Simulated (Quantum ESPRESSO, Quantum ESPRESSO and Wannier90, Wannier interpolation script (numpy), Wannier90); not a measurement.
# AlFe: Hall response at cheaper and tighter settings

Aim: repeat the whole chain for AlFe with tighter settings, and see what each step buys.

Method: PBE, plane waves, spinors with spin–orbit coupling; Wannier interpolation, in Quantum ESPRESSO and Wannier90.

## 1. Starting point

The structure is cubic, space group Pm-3m (No. 221). The conventional cell has a = 2.910 Å, b = 2.910 Å, c = 2.910 Å, α = 90.00°, β = 90.00°, γ = 90.00°. Nearest to Al lie 8 Fe at 2.52 Å. Fe has 8 Al at 2.52 Å nearest. Farther neighbours are not listed.

The cell is taken from the Crystallography Open Database. 

## 2. SCF on spinors, Quantum ESPRESSO

Anomalous and spin Hall currents need spin–orbit coupling here, so the states are spinors from the start. The run fixes the density and the energy scale for the windows of the Wannier step. With the coupling on, the direction of the moments lowers the symmetry and decides which components may be finite.

Starting order: parallel moments, majority spin along (0.00, 0.00, 1.00).

scf.in reads:

```
&control
  calculation = 'scf', prefix = 'w', outdir = './tmp', pseudo_dir = './pseudo'
/
&system
  ibrav = 0, nat = 2, ntyp = 2
  ecutwfc = 68
  occupations = 'smearing', smearing = 'fd', degauss = 0.003675
  nbnd = 37
  noncolin = .true., lspinorb = .true.
  starting_magnetization(2) = 0.262, angle1(2) = 0.0000, angle2(2) = 0.0000
/
&electrons
  conv_thr = 1e-09, mixing_beta = 0.4, mixing_mode = 'plain', electron_maxstep = 100
/
CELL_PARAMETERS angstrom
 2.91000000 0.00000000 0.00000000
 0.00000000 2.91000000 0.00000000
 0.00000000 0.00000000 2.91000000
ATOMIC_SPECIES
 Al 1.0 Al.upf
 Fe 1.0 Fe.upf
ATOMIC_POSITIONS crystal
 Al 0.00000000 0.00000000 0.00000000
 Fe 0.50000000 0.50000000 0.50000000
K_POINTS automatic
 6 6 6 0 0 0
```

Run with:

```bash
$ OMP_NUM_THREADS=1 mpirun -n 4 pw.x -nk 4 -in scf.in > scf.out
```

Log:

```text
[excerpt: banner, timings and solver notes left out]
Program PWSCF v.7.5 starts
     bravais-lattice index     =            0
     lattice parameter (alat)  =       5.4991  a.u.
     unit-cell volume          =     166.2936 (a.u.)^3
     number of atoms/cell      =            2
     number of atomic types    =            2
     number of electrons       =        19.00
     number of Kohn-Sham states=           37
[...]
Called by *egterg:
     Called by h_psi:
                                        0.00s GPU  (     600 calls)
     General routines
     Parallel routines
=------------------------------------------------------------------------------=
   JOB DONE.
=------------------------------------------------------------------------------=
=------------------------------------------------------------------------------=
   JOB DONE.
=------------------------------------------------------------------------------=
[key lines of the parts left out:]
total magnetization       =     0.00    -0.00     0.75 Bohr mag/cell
!    total energy              =    -255.28875310 Ry
the Fermi energy is    13.4928 ev
convergence has been achieved in  17 iterations
```

The job ended after 26 s (4 MPI ranks of Arm Neoverse V2, shared host).

This step gave:

```yaml
fermi_energy: 13.49 eV
magnetization: 0, 0, 0.75 μB
absolute_magnetization: 0.87 μB
```

The largest moment ends at 0.79 μB, far under the largest typed one.

## 3. States on the Wannier mesh

This interface needs every point of a uniform mesh, without symmetry, and many empty states for the outer window.

nscf.in reads:

```
&control
  calculation = 'nscf', prefix = 'w', outdir = './tmp', pseudo_dir = './pseudo', verbosity = 'low'
/
&system
  ibrav = 0, nat = 2, ntyp = 2
  ecutwfc = 68
  occupations = 'smearing', smearing = 'fd', degauss = 0.003675
  nbnd = 62
  noncolin = .true., lspinorb = .true.
  starting_magnetization(2) = 0.262, angle1(2) = 0.0000, angle2(2) = 0.0000
  nosym = .true., noinv = .true.
/
&electrons
  conv_thr = 1e-09, mixing_beta = 0.4, mixing_mode = 'plain', electron_maxstep = 100, diago_full_acc = .true.
/
CELL_PARAMETERS angstrom
 2.91000000 0.00000000 0.00000000
 0.00000000 2.91000000 0.00000000
 0.00000000 0.00000000 2.91000000
ATOMIC_SPECIES
 Al 1.0 Al.upf
 Fe 1.0 Fe.upf
ATOMIC_POSITIONS crystal
 Al 0.00000000 0.00000000 0.00000000
 Fe 0.50000000 0.50000000 0.50000000
K_POINTS crystal
64
 0.0000000000 0.0000000000 0.0000000000 0.01562500
 0.0000000000 0.0000000000 0.2500000000 0.01562500
 0.0000000000 0.0000000000 0.5000000000 0.01562500
 ... (the rest of the uniform mesh)
```

Run with:

```bash
$ OMP_NUM_THREADS=1 mpirun -n 4 pw.x -nk 4 -in nscf.in > nscf.out
```

Log:

```text
[excerpt: banner, timings and solver notes left out]
[banner, memory and clock lines left out]
     bravais-lattice index     =            0
     lattice parameter (alat)  =       5.4991  a.u.
     unit-cell volume          =     166.2936 (a.u.)^3
     number of atoms/cell      =            2
     number of atomic types    =            2
     number of electrons       =        19.00
     number of Kohn-Sham states=           62
     kinetic-energy cutoff     =      68.0000  Ry
     charge density cutoff     =     272.0000  Ry
[...]
18.6090  18.8975  24.4527  24.4774  24.5860  24.6103  25.5327  25.5490
    31.0065  31.0166  31.0540  31.0639  33.6289  33.7945  36.8786  36.9722
    38.7209  38.7243  38.7350  38.7384  39.7929  39.8113  42.2855  42.3282
    42.4191  42.4607  45.4181  45.4560  50.7010  50.7252  50.8822  50.9073
    51.6129  51.7794  53.1126  53.1129  53.1199  53.1201
     the Fermi energy is    13.6514 ev
     (compare with:    13.4928 eV, computed in scf)
     XML data file, pseudopotentials, collected wavefunctions
                                        0.00s GPU  (     563 calls)
                                        0.00s GPU  (     563 calls)
```

It took 32 s on 4 MPI ranks.

## 4. Overlaps, projections and spin matrices

Overlaps between neighbouring points give spreads and the position operator; the spin matrices serve the spin current.

pw2wan.in reads:

```
&inputpp
  outdir = './tmp', prefix = 'w', seedname = 'w'
  write_mmn = .true., write_amn = .true., write_spn = .true., spn_formatted = .true.
/
```

Run with:

```bash
$ OMP_NUM_THREADS=1 mpirun -n 4 pw2wannier90.x -in pw2wan.in > pw2wannier90.out
```

Log:

```text
[excerpt: banner, timings and solver notes left out]
[banner, memory and clock lines left out]
     Reading nscf_save data
     ./tmp/w.save/
     IMPORTANT: XC functional enforced from input :
     Exchange-correlation= PBE
                           (   1   4   3   4   0   0   0)
     Any further DFT definition will be discarded
     Please, verify this is what you really want
     Reading collected, re-writing distributed wavefunctions
      Spin CASE ( non-collinear )
  Wannier mode is: standalone
  -----------------
  *** Reading nnkp
  -----------------
[...]
0.000000    0.000000    0.000000  1  1  1    1.000000
[... cut ...]
  *** Compute  A projections
  Number of local k points =       64
  AMN calculated
  ---------------
  *** Compute  M
  ---------------
  Number of local k points =       64
  MMN calculated
  ------------------
  *** Compute  Spin
  ------------------
  Number of local k points =       64
  SPIN calculated
  *** Orbital terms are not computed
  *** SHC terms are not computed
  ----------------
  *** Write bands
  ----------------
  *** Plot info is not printed
  *** Parity info is not printed
  ------------
  *** Stop pp
  ------------
     Internal routines:
     Internal routines:
```

Run time: 9.6 s. Hardware: 4 MPI ranks; 38 s of CPU time.

## 5. Wannier90

The subspace is chosen for smoothness across the zone with the frozen states kept; with no localisation steps the functions are the projections of the trial orbitals on that subspace.

w.win reads:

```
num_wann = 26
num_bands = 54
exclude_bands = 1-8
dis_win_max = 49.94
dis_froz_max = 15.49
dis_num_iter = 40
dis_conv_tol = 1e-7
dis_mix_ratio = 0.8
num_iter = 0
conv_tol = 1e-6
conv_window = 4
num_print_cycles = 50
guiding_centres = true
spinors = true
spn_formatted = true
write_u_matrices = true
begin projections
f=0.000000,0.000000,0.000000:s;p
f=0.500000,0.500000,0.500000:s;p;d
end projections
begin unit_cell_cart
ang
 2.91000000 0.00000000 0.00000000
 0.00000000 2.91000000 0.00000000
 0.00000000 0.00000000 2.91000000
end unit_cell_cart
begin atoms_frac
Al 0.00000000 0.00000000 0.00000000
Fe 0.50000000 0.50000000 0.50000000
end atoms_frac
mp_grid = 4 4 4
begin kpoints
 0.0000000000 0.0000000000 0.0000000000
 0.0000000000 0.0000000000 0.2500000000
 0.0000000000 0.0000000000 0.5000000000
 ... (the rest of the uniform mesh)
end kpoints
```

Run with:

```bash
$ OMP_NUM_THREADS=1 mpirun -n 4 wannier90.x w > wannier90.out
```

Log:

```text
[excerpt: banners, tables of k-points and intermediate centres left out]
                                    SYSTEM
                                    ------
                              Lattice Vectors (Ang)
                    a_1     2.910000   0.000000   0.000000
                    a_2     0.000000   2.910000   0.000000
                    a_3     0.000000   0.000000   2.910000
                   Unit Cell Volume:      24.64217  (Ang^3)
                        Reciprocal-Space Vectors (Ang^-1)
                    b_1     2.159170   0.000000   0.000000
[...]
 All done: wannier90 exiting
```

Wannier90's subspace iteration was stopped at its cap, which is common practice; the check of the interpolation is the first test of the model.

This step gave:

| Item | Value |
| --- | --- |
| gauge-invariant spread | 18.06 Å² |
| diagonal spread | 4.51e-6 Å² |
| off-diagonal spread | 13.20 Å² |
| total spread | 31.25 Å² |

## 6. Sums over the zone

The Berry curvature peaks sharply where spin–orbit coupling splits states near the Fermi energy, so the sum is repeated on finer meshes, and a temperature smooths the occupation step.

A script takes Wannier90's subspace and gauge as they are, with no iterations of its own, and reads the exact spin matrices. Pairs of states closer than 0.02 eV are damped in the spin and orbital sums (the key broadening serves the optics alone). Meshes are rounded to multiples of the Wannier mesh, and the results are averaged over the point group, which imposes its zeros and equalities. The key l_leaves_out drops the listed p shells from the orbital operator. Vectors are given as (σ_yz, σ_zx, σ_xy). The axis is that of the majority spin, which the programs print as a positive magnetization (up less down electrons); the magnetic moment of electrons points against their spin, so papers that count along it give the other sign.

berry.in reads:

```
seed = w
model = wannier90
reduce_mesh = true
fermi_energy = 13.49277
temperature = 200
threads = 4
electrons = 11
moments = 0.000 -0.000 -0.031  0.000 0.000 0.788
meshes = 32 32 32  72 72 72  108 108 108
outer_window = 3.04 49.94
frozen_window = 3.04 15.49
l_leaves_out = 4  # p shells of the metals
broadening = 0.1
plane = -0.5 -0.0 -0.5  1 0 0  0 0 1
plane_points = 61
node_window = 0.2
node_mesh = 14
```

Run with:

```bash
$ python berry.py berry.in
```

Log:

```text
Wannier interpolation of Berry-phase quantities

 bands 54, functions 26, k-points 64 (4 4 4), neighbours 6
 states in the outer window: 44 to 52; frozen: 10 to 14
 subspace: Omega_I = 18.0555 A^2 [...]; least singular value of the projections 3.32e-01; [...]; share on the trial orbitals 0.9790
 total spread 31.2545 A^2
   n      centre (A)                     spread (A^2)
   1    0.0000    0.0000    0.0000     1.4585
   2    0.0000    0.0000    0.0000     1.4525
   3    0.0000    0.0000    0.0000     1.4325
   4    0.0000    0.0000    0.0000     1.4249
   5    0.0000    0.0000    0.0000     1.4325
   6    0.0000    0.0000    0.0000     1.4249
[...]
sums are averaged over 16 operations of the point group (8 with time reversal)
 Fermi level of the model for 11 electrons at 200 K: 13.5251 eV (+32 meV from the typed one)
 model ready after 6 s

 anomalous Hall conductivity at the Fermi level (S/cm)
   mesh            T = 0: yz          zx          xy    |  T: yz          zx          xy       seconds   points summed
   32   32   32          0.0         0.0       191.0  |         0.0         0.0       186.3       9.0     32768
   72   72   72          0.0         0.0       207.4  |         0.0         0.0       286.3       9.6     35200
  108  108  108          0.0         0.0       282.8  |         0.0         0.0       257.8      25.4     94080
 mesh 32 32 32: spin Hall z:xy x:yz y:zx      84.2     226.4     208.2; orbital    1251.0    1154.8    1135.1; Nernst   0.000   0.000  -0.871
 mesh 72 72 72: spin Hall z:xy x:yz y:zx     115.2     219.6     181.0; orbital    1222.6    1183.9    1169.0; Nernst   0.000   0.000  -0.263
 mesh 108 108 108: spin Hall z:xy x:yz y:zx     119.9     204.3     174.3; orbital    1217.2    1186.3    1174.8; Nernst   0.000   0.000  -0.338
 largest part removed by the averaging on the shifted mesh 32 32 32 (noise of model and mesh): ahc 19, shc 81, ohc 147

 at the Fermi level, T = 200 K: states below 11.000, density of states 2.275 /eV a cell
 anomalous Nernst conductivity yz zx xy (A/(m K)):     0.000     0.000    -0.338
 plasma energies xx yy zz (eV):    5.389    5.389    5.378
 spin moment of the model (muB):    0.000    0.000    0.767
 orbital moment about the atoms (muB):   0.0000   0.0000   0.0588
 spin Hall conductivity ((hbar/e) S/cm); rows current, columns field
   x         0.0        0.0        0.0
             0.0        0.0      204.3
             0.0     -174.3        0.0
   y         0.0        0.0     -204.3
             0.0        0.0        0.0
           174.3        0.0        0.0
   z         0.0      119.9        0.0
          -119.9        0.0        0.0
             0.0        0.0        0.0
 orbital (atom-centred) Hall conductivity ((hbar/e) S/cm); rows current, columns field
   x         0.0        0.0        0.0
             0.0        0.0     1186.3
             0.0    -1174.8        0.0
   y         0.0        0.0    -1186.3
             0.0        0.0        0.0
          1174.8        0.0        0.0
   z         0.0     1217.2        0.0
         -1217.2        0.0        0.0
             0.0        0.0        0.0
[...]
curvature map on 61 x 61 points: largest |Omega| x y z (A^2)       10.1        0.0        8.6

 touching points of neighbouring bands within 0.2 eV: 40 found (3 s; the search isn't exhaustive)
    k (fractional)              lower band  E-EF (eV)  Chern number
  -0.1905   0.0112   0.0000       10       0.082 line or unresolved
   0.0112  -0.1905   0.0000       10       0.082 line or unresolved
   0.0112   0.2382   0.0000       10      -0.070 line or unresolved
   0.2382   0.0112   0.0000       10      -0.070 line or unresolved
   0.1695   0.1695   0.1710       11      -0.128 line or unresolved
   0.3862   0.0791  -0.5000       11      -0.133 line or unresolved
   0.0791   0.3862  -0.5000       11      -0.133 line or unresolved
   0.3579   0.3579   0.3616       11      -0.121       -1
  -0.0885   0.4875  -0.5000       11      -0.033 line or unresolved
   0.4875  -0.0885  -0.5000       11      -0.033 line or unresolved
  -0.1695  -0.1695  -0.1710       11      -0.128 line or unresolved
  -0.4273   0.3759  -0.5000        8       0.082 line or unresolved
   0.3759  -0.4273  -0.5000        8       0.082 line or unresolved
   0.3579  -0.3579   0.3616       11      -0.121       -1
  -0.3579   0.3579   0.3616       11      -0.121       -1
   0.2243  -0.0110   0.0000       10      -0.026 line or unresolved
  -0.0110   0.2243   0.0000       10      -0.026 line or unresolved
   0.3655   0.3655   0.3615       10      -0.114       +1
   0.2110   0.1550   0.5000       11      -0.038 line or unresolved
   0.1550   0.2110  -0.5000       11      -0.038 line or unresolved
   0.0129   0.2724   0.0000       10      -0.175 line or unresolved
   0.2724   0.0129   0.0000       10      -0.175 line or unresolved
  -0.2687  -0.0126   0.0000       10      -0.163 line or unresolved
  -0.0126  -0.2687   0.0000       10      -0.163 line or unresolved
  -0.1500  -0.2176  -0.5000       11      -0.042 line or unresolved
  -0.2176  -0.1500  -0.5000       11      -0.042 line or unresolved
   0.3496   0.5000   0.3496        9      -0.185 line or unresolved
   0.5000   0.3496   0.3496        9      -0.185 line or unresolved
   0.1562  -0.2093  -0.5000       11      -0.037 line or unresolved
  -0.2093   0.1562  -0.5000       11      -0.037 line or unresolved
  -0.1695   0.1695   0.1710       11      -0.128 line or unresolved
   0.1695  -0.1695   0.1710       11      -0.128 line or unresolved
   0.3825   0.4370  -0.5000        8       0.150 line or unresolved
   0.4370   0.3825  -0.5000        8       0.150 line or unresolved
   0.2517   0.0117   0.0000       10      -0.112 line or unresolved
   0.0117   0.2517   0.0000       10      -0.112 line or unresolved
  -0.2764  -0.1155   0.5000       11      -0.088 line or unresolved
  -0.1155  -0.2764   0.5000       11      -0.088 line or unresolved
  -0.1695  -0.1695   0.1710       11      -0.128 line or unresolved
   0.1695   0.1695  -0.1710       11      -0.128 line or unresolved

 done after 55 s
```

Elapsed: 56 s, on 4 threads; peak memory 0.21 GiB.

The model could not be held against a path, so its sums are not taken as properties.

This step gave:

* least singular value of the projections: 0.3323

## 7. The state with spin–orbit coupling, Quantum ESPRESSO

The chain is run anew with the cutoff, the self-consistent mesh, the Wannier mesh and the top of the frozen window raised together, so their effects aren't told apart.

Starting order: parallel moments, majority spin along (0.00, 0.00, 1.00).

scf.in, as its differences from that of step 2:

```diff
@@ -5,3 +5,3 @@
   ibrav = 0, nat = 2, ntyp = 2
-  ecutwfc = 68
+  ecutwfc = 77
   occupations = 'smearing', smearing = 'fd', degauss = 0.003675
@@ -25,2 +25,2 @@
 K_POINTS automatic
- 6 6 6 0 0 0
+ 7 7 7 0 0 0
```

Run with:

```bash
$ OMP_NUM_THREADS=1 mpirun -n 4 pw.x -nk 4 -in scf.in > scf.out
```

Log:

```text
[excerpt: banner, timings and solver notes left out]
[banner, memory and clock lines left out]
     bravais-lattice index     =            0
     lattice parameter (alat)  =       5.4991  a.u.
     unit-cell volume          =     166.2936 (a.u.)^3
     number of atoms/cell      =            2
     number of atomic types    =            2
     number of electrons       =        19.00
[...]
xc contribution           =     -37.78495274 Ry
     ewald contribution        =    -150.72816090 Ry
     total magnetization       =     0.00    -0.00     0.82 Bohr mag/cell
     absolute magnetization    =     0.99 Bohr mag/cell
     convergence has been achieved in  31 iterations
     XML data file, charge density, pseudopotentials, collected wavefunctions
                                        0.00s GPU  (    1004 calls)
                                        0.00s GPU  (    1004 calls)
[key lines of the parts left out:]
!    total energy              =    -255.31665342 Ry
the Fermi energy is    13.5958 ev
```

Elapsed: 42 s, on 4 MPI ranks; 2.8 min of CPU time.

This step gave:

* Fermi energy: 13.60 eV
* magnetization: 0, 0, 0.82 μB
* absolute magnetization: 0.99 μB

The largest moment ends at 0.89 μB, far under the largest typed one.

Against the run before, the free energy moves by -190 meV an atom.

## 8. Wannier90

Wannier90 is run for this member, with no localisation steps.

w.win, as its differences from that of step 5:

```diff
@@ -3,4 +3,4 @@
 exclude_bands = 1-8
-dis_win_max = 49.94
-dis_froz_max = 15.49
+dis_win_max = 52.07
+dis_froz_max = 16.6
 dis_num_iter = 40
@@ -30,7 +30,7 @@
 end atoms_frac
-mp_grid = 4 4 4
+mp_grid = 5 5 5
 begin kpoints
  0.0000000000 0.0000000000 0.0000000000
- 0.0000000000 0.0000000000 0.2500000000
- 0.0000000000 0.0000000000 0.5000000000
+ 0.0000000000 0.0000000000 0.2000000000
+ 0.0000000000 0.0000000000 0.4000000000
  ... (the rest of the uniform mesh)
```

Run with:

```bash
$ OMP_NUM_THREADS=1 mpirun -n 4 wannier90.x w > wannier90.out
```

Log:

```text
[excerpt: banners, tables of k-points and intermediate centres left out]
                                    SYSTEM
                                    ------
                              Lattice Vectors (Ang)
                    a_1     2.910000   0.000000   0.000000
                    a_2     0.000000   2.910000   0.000000
                    a_3     0.000000   0.000000   2.910000
                   Unit Cell Volume:      24.64217  (Ang^3)
                        Reciprocal-Space Vectors (Ang^-1)
                    b_1     2.159170   0.000000   0.000000
[...]
 All done: wannier90 exiting
```

Wannier90's subspace iteration was stopped at its cap, which is common practice; the check of the interpolation is the first test of the model.

Read from the output:

```
gauge-invariant spread : 18.46 Å²
diagonal spread        : 3.72e-6 Å²
off-diagonal spread    : 13.63 Å²
total spread           : 32.09 Å²
```

(Continued in part 2 of 2.)

[Logs and program files are shortened in this print: banners, set-up blocks, solver, clock and traceback lines can be left out without a mark of their own.]

[Logs are printed without paths, hosts, clocks, repeated set-up lines and the standing remarks that a program may print on its own settings, such as how far it seeks lower states.]

[Hosts, paths, dates, database ids (printed as entryN), source tags and the programs' standing remarks are cut or masked in the printed files.]

[Where a cell is said to come from a database of computed structures, the database is the Materials Project.]

[Lattice constants of own cells that a recipe calls measured were typed without a cited source.]
